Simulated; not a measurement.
# Charge state −1 of Co_C in C (Fd-3m)

One charge state (−1) of a substitutional impurity in C (Fd-3m), run in a cell of 128 host atoms with 1 C taken out and 1 Co put in.

Calculated with an electronic-structure code; plane-wave PAW DFT, PBEsol; relaxation and single points of a defect supercell at fixed charge in a uniform background.

## 1. Set-up

The cell holds 128 atoms: 127 C and 1 Co. Its edges and angles: a = 10.052 Å, b = 10.052 Å, c = 10.052 Å, α = 60.0°, β = 60.0°, γ = 60.0°. It derives from C (space group Fd-3m). Nearest the centre at fractional (0.500, 0.500, 0.500): Co85 at 0.00 Å, C86 at 1.54 Å, C54 at 1.54 Å, C78 at 1.54 Å, C84 at 1.54 Å, C53 at 2.51 Å, C55 at 2.51 Å, C83 at 2.51 Å. The cell carries charge −1.

The host's dielectric constants go in as inputs: 5.87 for the electrons alone, 5.87 with the ions, from a response run on this crystal (DFPT, PBEsol) at that run's own cell.

The cell's shortest repeat is 10.1 Å.

Spin is on, and the cell's moment is fixed at 2 μB.

## 2. Relaxing the atoms, PBEsol

Each atom starts 0.05 Å or so off its site in a random direction: a symmetric start keeps its symmetry, and would miss off-centre moves and Jahn–Teller distortions. Forces are taken at one point at (¼, ¼, ¼). The cell holds 1 electron more than the neutral one, with a uniform background that keeps it neutral on the whole. The moment is locked at 2 μB to get this spin state; other moments, where tried, are runs of their own.

Contents of qm1_M2.relax/input.yaml:

```yaml
crystal:
  lattice:
    - [0.0, 1.77688093, 1.77688093]
    - [1.77688093, 0.0, 1.77688093]
    - [1.77688093, 1.77688093, 0.0]
  atoms:
    - { symbol: C, position: [0.0, 0.0, 0.0] }
    - { symbol: C, position: [0.25, 0.25, 0.25] }
  supercell: [4, 4, 4]
  defects: [{ substitution: { at: 84, symbol: Co } }]
total_charge: -1
basis:
  ecutwfc: 420
  xc_grid: 2
hamiltonian:
  xc: pbesol
  pseudopotentials: { kind: paw, paw: { folder: soft_1 }, xc_functional: pbe }
kpoints:
  mp_grid: { grid: [1, 1, 1], shift: [0.25, 0.25, 0.25] }
magnetization:
  spin_polarized: true
  initial_magnetization: 2
  spin_locking: { lock_magnetization: hard }
scf:
  occupations: { method: fixed }
  max_iter: 80
output:
  forces: true
  charged_corrections: { epsilon: 5.87, static_epsilon: 5.87 }
relax:
  f_tol: 0.02
  max_steps: 80
  random_displacement: { amplitude: 0.05, seed: 9494 }
checkpoint:
  write: "../qm1_M2.relax.run"
  compress: false
  write_wavefunctions: true
  write_every: 100000
```

On the command line:

```bash
$ dft run input.yaml --threads 4 --pin off --max-ram 15073MiB --backend cpu --events-out ev --progress --plain --runs-dir out
```

Numbers of over 12 decimals in the logs are rounded to 6 here.

What it wrote:

```text
[... repeated set-up lines and file paths are left out, and long positions are rounded to six places ...]
Engine: dft, aarch64-unknown-linux-gnu
Pseudopotentials: kind: paw
Pseudopotential: C, paw, valence charge 4, recommended cutoff 420 eV (normal), soft_1/C.paw
Pseudopotential: Co, paw, valence charge 17, recommended cutoff 420 eV (normal), soft_1/Co.paw
Functional definition: PBEsol
  exchange = pbesol_x
  correlation = pbesol_c
Crystal: 128 atoms, lattice volume = 718.100 Å³
Basis set: ecut = 420 eV, 14163 PW (Γ), exchange–correlation on 144×144×144 points (8 copies of the dense FFT grid, shifted against one another)
Bands: 392, of which v1, the nominal top of the filled ones, is band 263 counted from 1 (262 counted from 0)
Symmetry: 1 space group operations
k-points: 1
Non-local potential: C, projectors of the file, l = 0: 2, l = 1: 2, l = 2: 1
Non-local potential: Co, projectors of the file, l = 0: 3, l = 1: 2, l = 2: 3, l = 3: 1
PAW form: soft (Blöchl's): semilocal exchange-correlation on the pseudo side does not see the compensation charge
PAW frozen core: C, regenerated for the run's functional, and the local potential with it (the file was generated under x = pbe(κ = 0.804, μ = 0.219515), c = pbe(β = 0.066725))
PAW frozen core: Co, regenerated for the run's functional, and the local potential with it (the file was generated under x = pbe(κ = 0.804, μ = 0.219515), c = pbe(β = 0.066725))
PAW one-centre angular grid: C, 110 points (default); XC on 64 Gauss nodes
PAW one-centre angular grid: Co, 590 points (default); XC on 64 Gauss nodes
Initial density: superposition of atomic densities (chi_scale 0.1, normalization cell, long waves kept (reshape's long-wave potential 0.37 eV rms))
Starting moments: Σ|m| = 2 μB on 128 of 128 sites
Initial wavefunctions: pseudopotential atomic-orbital guess
Functional: x = pbesol(κ = 0.804, μ = 0.123457), c = pbesol(β = 0.046)
SCF iter   1: F=—  HF=-36433.998087 eV  |F-HF|=—  |Δ(HF+E_count)|=         —  Δρ=8.83e-2 (↑8.83e-2 ↓8.43e-2)  dr2=2.37e2  dr2_m=6.67e-2  M=2.000 μB ∫|m|=2.001 μB  β_m=0.30  ethr=3.10e-3  ⟨swp⟩=5.0  Hψ=2616  notcnv=0  defer=246
preconditioner: auto → Resta (q_TF=auto, 2.590 Å⁻¹)  ε∞=4.4  [insulator: Δε(μ)=0.171 eV  Ē_g=17.134 eV  n_scr=180 (ndim 8)  ℏωp=31.5 eV  f_vac=0.000  ε∞_Penn≈4.4]
spin=Collinear: Resta preconditioning applied to the charge; magnetization (m = ρ↑ − ρ↓) channel mixes plain (no charge-response kernel on spin).
SCF iter   2: F=—  HF=-36404.179920 eV  |F-HF|=—  |Δ(HF+E_count)|=    2.98e1  Δρ=6.24e-2 (↑5.50e-2 ↓6.24e-2)  dr2=6.47e1  dr2_m=6.38e-1  M=2.000 μB ∫|m|=2.007 μB  β_m=0.35  ethr=3.10e-3  ⟨swp⟩=4.0  Hψ=1360  notcnv=0  defer=250
SCF iter   3: F=—  HF=-36391.543040 eV  |F-HF|=—  |Δ(HF+E_count)|=    1.26e1  Δρ=4.13e-2 (↑4.13e-2 ↓3.69e-2)  dr2=3.58e1  dr2_m=2.55e-1  M=2.000 μB ∫|m|=2.013 μB  β_m=0.46  ethr=3.10e-3  ⟨swp⟩=3.0  Hψ=1340  notcnv=0  defer=248
SCF iter   4: F=—  HF=-36380.724889 eV  |F-HF|=—  |Δ(HF+E_count)|=    1.08e1  Δρ=9.89e-3 (↑9.22e-3 ↓9.89e-3)  dr2=1.67e0  dr2_m=8.35e-3  M=2.000 μB ∫|m|=2.053 μB  β_m=0.45  ethr=3.10e-3  ⟨swp⟩=3.0  Hψ=1333  notcnv=0  defer=247
SCF iter   5: F=—  HF=-36380.550752 eV  |F-HF|=—  |Δ(HF+E_count)|=   1.74e-1  Δρ=3.52e-3 (↑3.52e-3 ↓3.28e-3)  dr2=1.45e-1  dr2_m=4.33e-3  M=2.000 μB ∫|m|=2.070 μB  β_m=0.72  ethr=3.17e-4  ⟨swp⟩=2.0  Hψ=1093  notcnv=0  defer=253
SCF iter   6: F=—  HF=-36380.648815 eV  |F-HF|=—  |Δ(HF+E_count)|=   9.81e-2  Δρ=4.38e-4 (↑3.72e-4 ↓4.38e-4)  dr2=5.14e-3  dr2_m=2.86e-5  M=2.000 μB ∫|m|=2.068 μB  β_m=0.73  ethr=2.75e-5  ⟨swp⟩=3.0  Hψ=1069  notcnv=0  defer=254
SCF iter   7: F=—  HF=-36380.648315 eV  |F-HF|=—  |Δ(HF+E_count)|=   5.00e-4  Δρ=2.59e-4 (↑2.59e-4 ↓2.18e-4)  dr2=8.41e-4  dr2_m=2.74e-5  M=2.000 μB ∫|m|=2.068 μB  β_m=0.86  ethr=9.77e-7  ⟨swp⟩=3.0  Hψ=1077  notcnv=0  defer=254
SCF iter   8: F=—  HF=-36380.648515 eV  |F-HF|=—  |Δ(HF+E_count)|=   2.01e-4  Δρ=1.84e-4 (↑1.84e-4 ↓1.72e-4)  dr2=6.19e-4  dr2_m=3.12e-6  M=2.000 μB ∫|m|=2.069 μB  β_m=0.90  ethr=1.60e-7  ⟨swp⟩=2.0  Hψ=1191  notcnv=0  defer=254
SCF iter   9: F=-36380.648446 eV  HF=-36380.648448 eV  |F-HF|=2.32e-6  |Δ(HF+E_count)|=   6.73e-5  Δρ=1.30e-5 (↑1.30e-5 ↓1.01e-5)  dr2=3.47e-6  dr2_m=1.81e-7  M=2.000 μB ∫|m|=2.069 μB  ethr=1.90e-9  ⟨swp⟩=3.0  Hψ=2479  notcnv=0
SCF 1 converged in 9 iterations: F = -36380.648446 eV  dr2 = 3.47e-6
  greatest PAW one-centre occupation: 1.005 electrons in one spin orbital (limit 2), on the Co atom at site 84 (counted from 0), in its partial waves of l = 1
relax step   1: F+E_penalty+E_count = -36380.64844565 eV  Δ(F+E_penalty+E_count) = +0.000e0 eV  max|allowed force component| = 9.551e0 eV/Å  Δτ_max = 0.0000 Å  (9 SCF iters, dr2 threshold 1.00e-5 eV, accepted)
[... the SCF cycles and remarks between the steps are left out from here to the last step ...]
relax step   2: F+E_penalty+E_count = -36390.11738482 eV  Δ(F+E_penalty+E_count) = -9.469e0 eV  max|allowed force component| = 4.661e0 eV/Å  Δτ_max = 0.1169 Å  (7 SCF iters, dr2 threshold 1.00e-4 eV, accepted)
relax step   3: F+E_penalty+E_count = -36392.59580582 eV  Δ(F+E_penalty+E_count) = -2.478e0 eV  max|allowed force component| = 2.543e0 eV/Å  Δτ_max = 0.2000 Å  (7 SCF iters, dr2 threshold 1.00e-4 eV, accepted)
relax step   4: F+E_penalty+E_count = -36392.88704553 eV  Δ(F+E_penalty+E_count) = -2.912e-1 eV  max|allowed force component| = 9.280e-1 eV/Å  Δτ_max = 0.2000 Å  (8 SCF iters, dr2 threshold 1.00e-4 eV, accepted)
relax step   5: F+E_penalty+E_count = -36392.74030243 eV  Δ(F+E_penalty+E_count) = +1.467e-1 eV  max|allowed force component| = 1.590e0 eV/Å  Δτ_max = 0.1105 Å  (6 SCF iters, dr2 threshold 1.00e-4 eV, rejected (line search))
relax step   6: F+E_penalty+E_count = -36392.95383482 eV  Δ(F+E_penalty+E_count) = -6.679e-2 eV  max|allowed force component| = 2.231e-1 eV/Å  Δτ_max = 0.0391 Å  (9 SCF iters, accepted)
relax step   7: F+E_penalty+E_count = -36392.95546107 eV  Δ(F+E_penalty+E_count) = -1.626e-3 eV  max|allowed force component| = 4.367e-2 eV/Å  Δτ_max = 0.0070 Å  (6 SCF iters, dr2 threshold 3.11e-6 eV, accepted)
relax step   8: F+E_penalty+E_count = -36392.95591959 eV  Δ(F+E_penalty+E_count) = -4.585e-4 eV  max|allowed force component| = 2.809e-2 eV/Å  Δτ_max = 0.0036 Å  (7 SCF iters, accepted)
SCF iter   1: F=—  HF=-36392.956771 eV  |F-HF|=—  |Δ(HF+E_count)|=         —  Δρ=2.53e-4 (↑2.53e-4 ↓1.62e-4)  dr2=3.46e-4  dr2_m=1.71e-4  M=2.000 μB ∫|m|=2.101 μB  β_m=0.30  ethr=6.63e-7  ⟨swp⟩=5.0  Hψ=1474  notcnv=0  defer=254
SCF iter   2: F=—  HF=-36392.956778 eV  |F-HF|=—  |Δ(HF+E_count)|=   7.11e-6  Δρ=1.71e-4 (↑1.71e-4 ↓1.12e-4)  dr2=1.21e-4  dr2_m=8.38e-5  M=2.000 μB ∫|m|=2.101 μB  β_m=0.56  ethr=6.58e-8  ⟨swp⟩=2.0  Hψ=836  notcnv=0  defer=243
SCF iter   3: F=—  HF=-36392.956782 eV  |F-HF|=—  |Δ(HF+E_count)|=   4.04e-6  Δρ=1.07e-4 (↑8.41e-5 ↓1.07e-4)  dr2=1.91e-4  dr2_m=4.75e-6  M=2.000 μB ∫|m|=2.101 μB  β_m=0.43  ethr=2.31e-8  ⟨swp⟩=3.0  Hψ=1080  notcnv=0  defer=243
SCF iter   4: F=—  HF=-36392.956774 eV  |F-HF|=—  |Δ(HF+E_count)|=   7.77e-6  Δρ=2.86e-5 (↑2.86e-5 ↓2.60e-5)  dr2=1.04e-5  dr2_m=1.46e-6  M=2.000 μB ∫|m|=2.101 μB  β_m=0.45  ethr=2.31e-8  ⟨swp⟩=3.0  Hψ=1075  notcnv=0  defer=243
SCF iter   5: F=—  HF=-36392.956077 eV  |F-HF|=—  |Δ(HF+E_count)|=   6.97e-4  Δρ=7.12e-6 (↑7.12e-6 ↓4.87e-6)  dr2=3.66e-7  dr2_m=1.10e-7  M=2.000 μB ∫|m|=2.101 μB  β_m=0.64  ethr=1.97e-9  ⟨swp⟩=3.0  Hψ=1072  notcnv=0  defer=242
iter 6 did not close the SCF: its close was put off for a magnetic moment that had not settled (scf_convergence_deferred on its scf_iter line)
SCF iter   6: F=-36392.956077 eV  HF=-36392.956077 eV  |F-HF|=1.09e-8  |Δ(HF+E_count)|=   9.80e-8  Δρ=2.16e-6 (↑2.16e-6 ↓1.22e-6)  dr2=3.62e-8  dr2_m=1.15e-8  M=2.000 μB ∫|m|=2.101 μB  β_m=0.73  ethr=1.90e-11  ⟨swp⟩=5.0  Hψ=1916  notcnv=0
SCF iter   7: F=-36392.956077 eV  HF=-36392.956077 eV  |F-HF|=3.03e-9  |Δ(HF+E_count)|=   4.58e-9  Δρ=4.83e-7 (↑4.83e-7 ↓4.48e-7)  dr2=4.31e-9  dr2_m=4.56e-10  M=2.000 μB ∫|m|=2.101 μB  ethr=6.88e-12  ⟨swp⟩=2.0  Hψ=1863  notcnv=0
SCF 9 converged in 7 iterations: F = -36392.956077 eV  dr2 = 4.31e-9
relax step   9: F+E_penalty+E_count = -36392.95607724 eV  Δ(F+E_penalty+E_count) = -1.577e-4 eV  max|allowed force component| = 1.543e-2 eV/Å  Δτ_max = 0.0031 Å  (7 SCF iters, accepted)
NSCF: frozen V_eff on 1 k-points
the band table was solved once a step of the walk had ended and its energy, with any forces and stress, was formed, with the checks that follow a solve (3532 applications of the Hamiltonian). They found nothing against the state; [...]
SCF converged after 7 iterations
Stability checked in part: among states of this total moment the steps that led to this state did not find it unstable. No probe was made; neither looks for a lower state of another moment (fixed_total_moment; see scf.lower_state_search)
Magnetization: 2.0000 μB (264.0000 up, 262.0000 down)
Absolute magnetization: 2.1038 μB (∫|ρ↑−ρ↓|, with the PAW one-centre terms)
Spin contamination: 0.0064 ħ² per cell (⟨S²⟩ above its minimum at these occupations)
Per-site moments (μB) at R_I (Å): [(-1.0575519510397296e-5, 0.634562), (0.000382942, 0.634249), (9.58491995989533e-5, 0.634273), [... 125 left out ...]
Free energy (F): -36392.956077 eV
Harris-Foulkes:  -36392.956077 eV  (|F-HF|=3.03e-9)
Internal energy: -36392.956077 eV  (E = F + TS)
E sigma→0 (E₀):  -36392.956077 eV
Fermi energy:    16.606779 (↑ 16.606779, ↓ 14.546849) eV
--- Per-component energies (eV) ---
  E_band       = 2064.266837
  E_kinetic    = 11799.329707
  E_local      = -11166.087133  (includes V_loc(G=0)·N_el)
  E_nonlocal   = 3371.473113
  E_hartree    = 3619.409264
  E_xc         = -6141.952227
  E_vxc        = -7615.718461  (∫ρ·V_xc dr)
  E_paw        = -13752.752640  (= ΣΔE_a)
  E_vpaw       = -1563.549069  (= ΣTr[D̂ρ^β])
  E_aug_tail   = 0.002595  (compensation charges beyond the density's cutoff)
  E_ewald      = -24125.246937
  E_core_change = 2.868181  (= ΣΔE_core)
  E_smearing   = -0.000000  (= −TS)
  E_closure    = -0.000000  (closes the sum)
  E_deformation_potential = -22.069099  (in the stress; not in F)
  Σ components = -36392.956077   (vs F -36392.956077, Δ=0.00e0)
--- Forces (eV/Å), atoms counted from 1 ---
  atom   1  C     -0.00027451     0.00023859     0.00036171
  atom   2  C     -0.00006197    -0.00046049     0.00020329
  [... 50 atoms left out ...]
  atom  53  C      0.00221314     0.00083733     0.00093357
  atom  54  C     -0.01162995    -0.00516522     0.00062902
  atom  55  C      0.00000091     0.00063259     0.00147233
  [... 5 atoms left out ...]
  atom  61  C      0.00202746    -0.00170841     0.00030401
  [... 16 atoms left out ...]
  atom  78  C      0.00963919     0.00458947     0.00295365
  atom  79  C     -0.00349076     0.00160617     0.00057518
  [... 4 atoms left out ...]
  atom  84  C      0.00264590    -0.00798283    -0.00770063
  atom  85  Co    -0.00075056    -0.00053451     0.00347564
  atom  86  C     -0.00040877     0.01543287    -0.00209937
  atom  87  C     -0.00000626    -0.00045055     0.00058926
  [... 41 atoms left out ...]
  max |Σ_I F_I| component: 3.70e-5 eV/Å
--- Charged-cell corrections in eV (Makov–Payne, q = -1.000 e, ε = 5.870) ---
  F (periodic)     = -36392.956077  (uncorrected; the corrections below are reported, never added to it)
  E_corr1          = +0.395605  (monopole, q²α_M/2εL)
  F Makov-Payne    = -36392.560472  (F + E_corr1; no measured alignment; for a localised charge, not one spread in a band: unchecked)
  no potential alignment in this run, which stands beside a crystal: run the host's input off dft write-host-input, and read the two finished runs by dft place-levels (neither reads a slab, a wire or a sheet, whose cell leaves a vacuum)
--- Band table (eV) ---
  k-point 0 ↑: bands = ["-79.4429", "-43.0072", "-42.9944", "-42.9186", [... 384 left out ...] "24.6263", "24.6349", "24.6511", "24.6917"]
  k-point 0 ↓: bands = ["-78.4592", "-42.3339", "-42.0056", "-41.7015", [... 384 left out ...] "24.6349", "24.6434", "24.6579", "24.7070"]
--- Relaxed structure (9 steps of the walk, 8 accepted, 0 SCFs on fresh bases) ---
  F+E_penalty+E_count = -36392.95607724 eV   max|allowed force component| = 1.543e-2 eV/Å
  atoms:
    - { symbol: C, position: [-0.000176, -0.000192, -0.000169] }
    - { symbol: C, position: [0.062447, 0.062293, 0.062449] }
    [... 50 atoms left out ...]
    - { symbol: C, position: [0.245264, 0.500134, 0.501698] }
    - { symbol: C, position: [0.285664, 0.567291, 0.574297] }
    - { symbol: C, position: [0.244257, 0.500535, 0.753569] }
    [... 5 atoms left out ...]
    - { symbol: C, position: [0.246881, 0.750565, 0.501448] }
    [... 16 atoms left out ...]
    - { symbol: C, position: [0.566830, 0.294930, 0.566662] }
    - { symbol: C, position: [0.499405, 0.248834, 0.750339] }
    [... 4 atoms left out ...]
    - { symbol: C, position: [0.574272, 0.567102, 0.285910] }
    - { symbol: Co, position: [0.497707, 0.507568, 0.497925] }
    - { symbol: C, position: [0.572189, 0.571857, 0.572180] }
    - { symbol: C, position: [0.500852, 0.501689, 0.751957] }
    [... 41 atoms left out ...]
```

The job ended after 5.6 min (4 threads of Arm Neoverse V1, shared host; peak memory 3.4 GiB; 22 min of CPU time).

Step by step:

| step | energy less that of the first step (eV) | largest force component (eV/Å) |
| --- | --- | --- |
| 1 | 0.0000 | 9.5509 |
| 2 | -9.4689 | 4.6615 |
| 3 | -11.9474 | 2.5426 |
| 4 | -12.2386 | 0.9280 |
| 5 | -12.0919 | 1.5898 |
| 6 | -12.3054 | 0.2231 |
| 7 | -12.3070 | 0.0437 |
| 8 | -12.3075 | 0.0281 |
| 9 | -12.3076 | 0.0154 |

Relaxation step 5 was tried and not accepted.

The atoms that moved most (Å, from the sites as typed, ahead of the random displacement, the mean shift of all atoms taken out):

| atom | dx | dy | dz | length |
| --- | --- | --- | --- | --- |
| C86 | 0.136 | 0.140 | 0.137 | 0.239 |
| C54 | 0.119 | -0.104 | -0.155 | 0.222 |
| C84 | -0.155 | -0.103 | 0.118 | 0.220 |
| C78 | -0.094 | 0.063 | -0.093 | 0.146 |
| Co85 | 0.040 | -0.029 | 0.039 | 0.063 |
| C55 | 0.030 | -0.013 | -0.036 | 0.049 |
| C115 | -0.036 | -0.013 | 0.030 | 0.048 |
| C93 | 0.027 | 0.020 | 0.027 | 0.043 |

The largest force component ends at 0.0154 eV/Å, within the tolerance of 0.02 eV/Å. The energy fell by 12.31 eV, counted from the randomly displaced start.

Neighbours of Co85 at the end:

| atom | distance (Å) |
| --- | --- |
| C84 | 1.743 |
| C54 | 1.743 |
| C78 | 1.745 |
| C86 | 1.749 |
| C61 | 2.482 |
| C91 | 2.483 |
| C93 | 2.495 |
| C87 | 2.540 |
| C117 | 2.541 |
| C53 | 2.557 |
| C83 | 2.557 |
| C55 | 2.559 |
| C115 | 2.561 |
| C79 | 2.569 |
| C109 | 2.571 |
| C77 | 2.598 |

(Part 1 of 2 ends here.)

[Logs are printed without paths, hosts, clocks, repeated set-up lines and the standing remarks that a program may print on its own settings, such as how far it seeks lower states.]

[Hosts, paths, dates, database ids (printed as entryN), source tags and the programs' standing remarks are cut or masked in the printed files.]

[A defect's name tells the site on which it was built; relaxed atoms can leave that site.]

[For some hosts the program warned that the k-mesh of the response run may be too coarse for force constants and the static dielectric constant; such warnings are not shown here.]
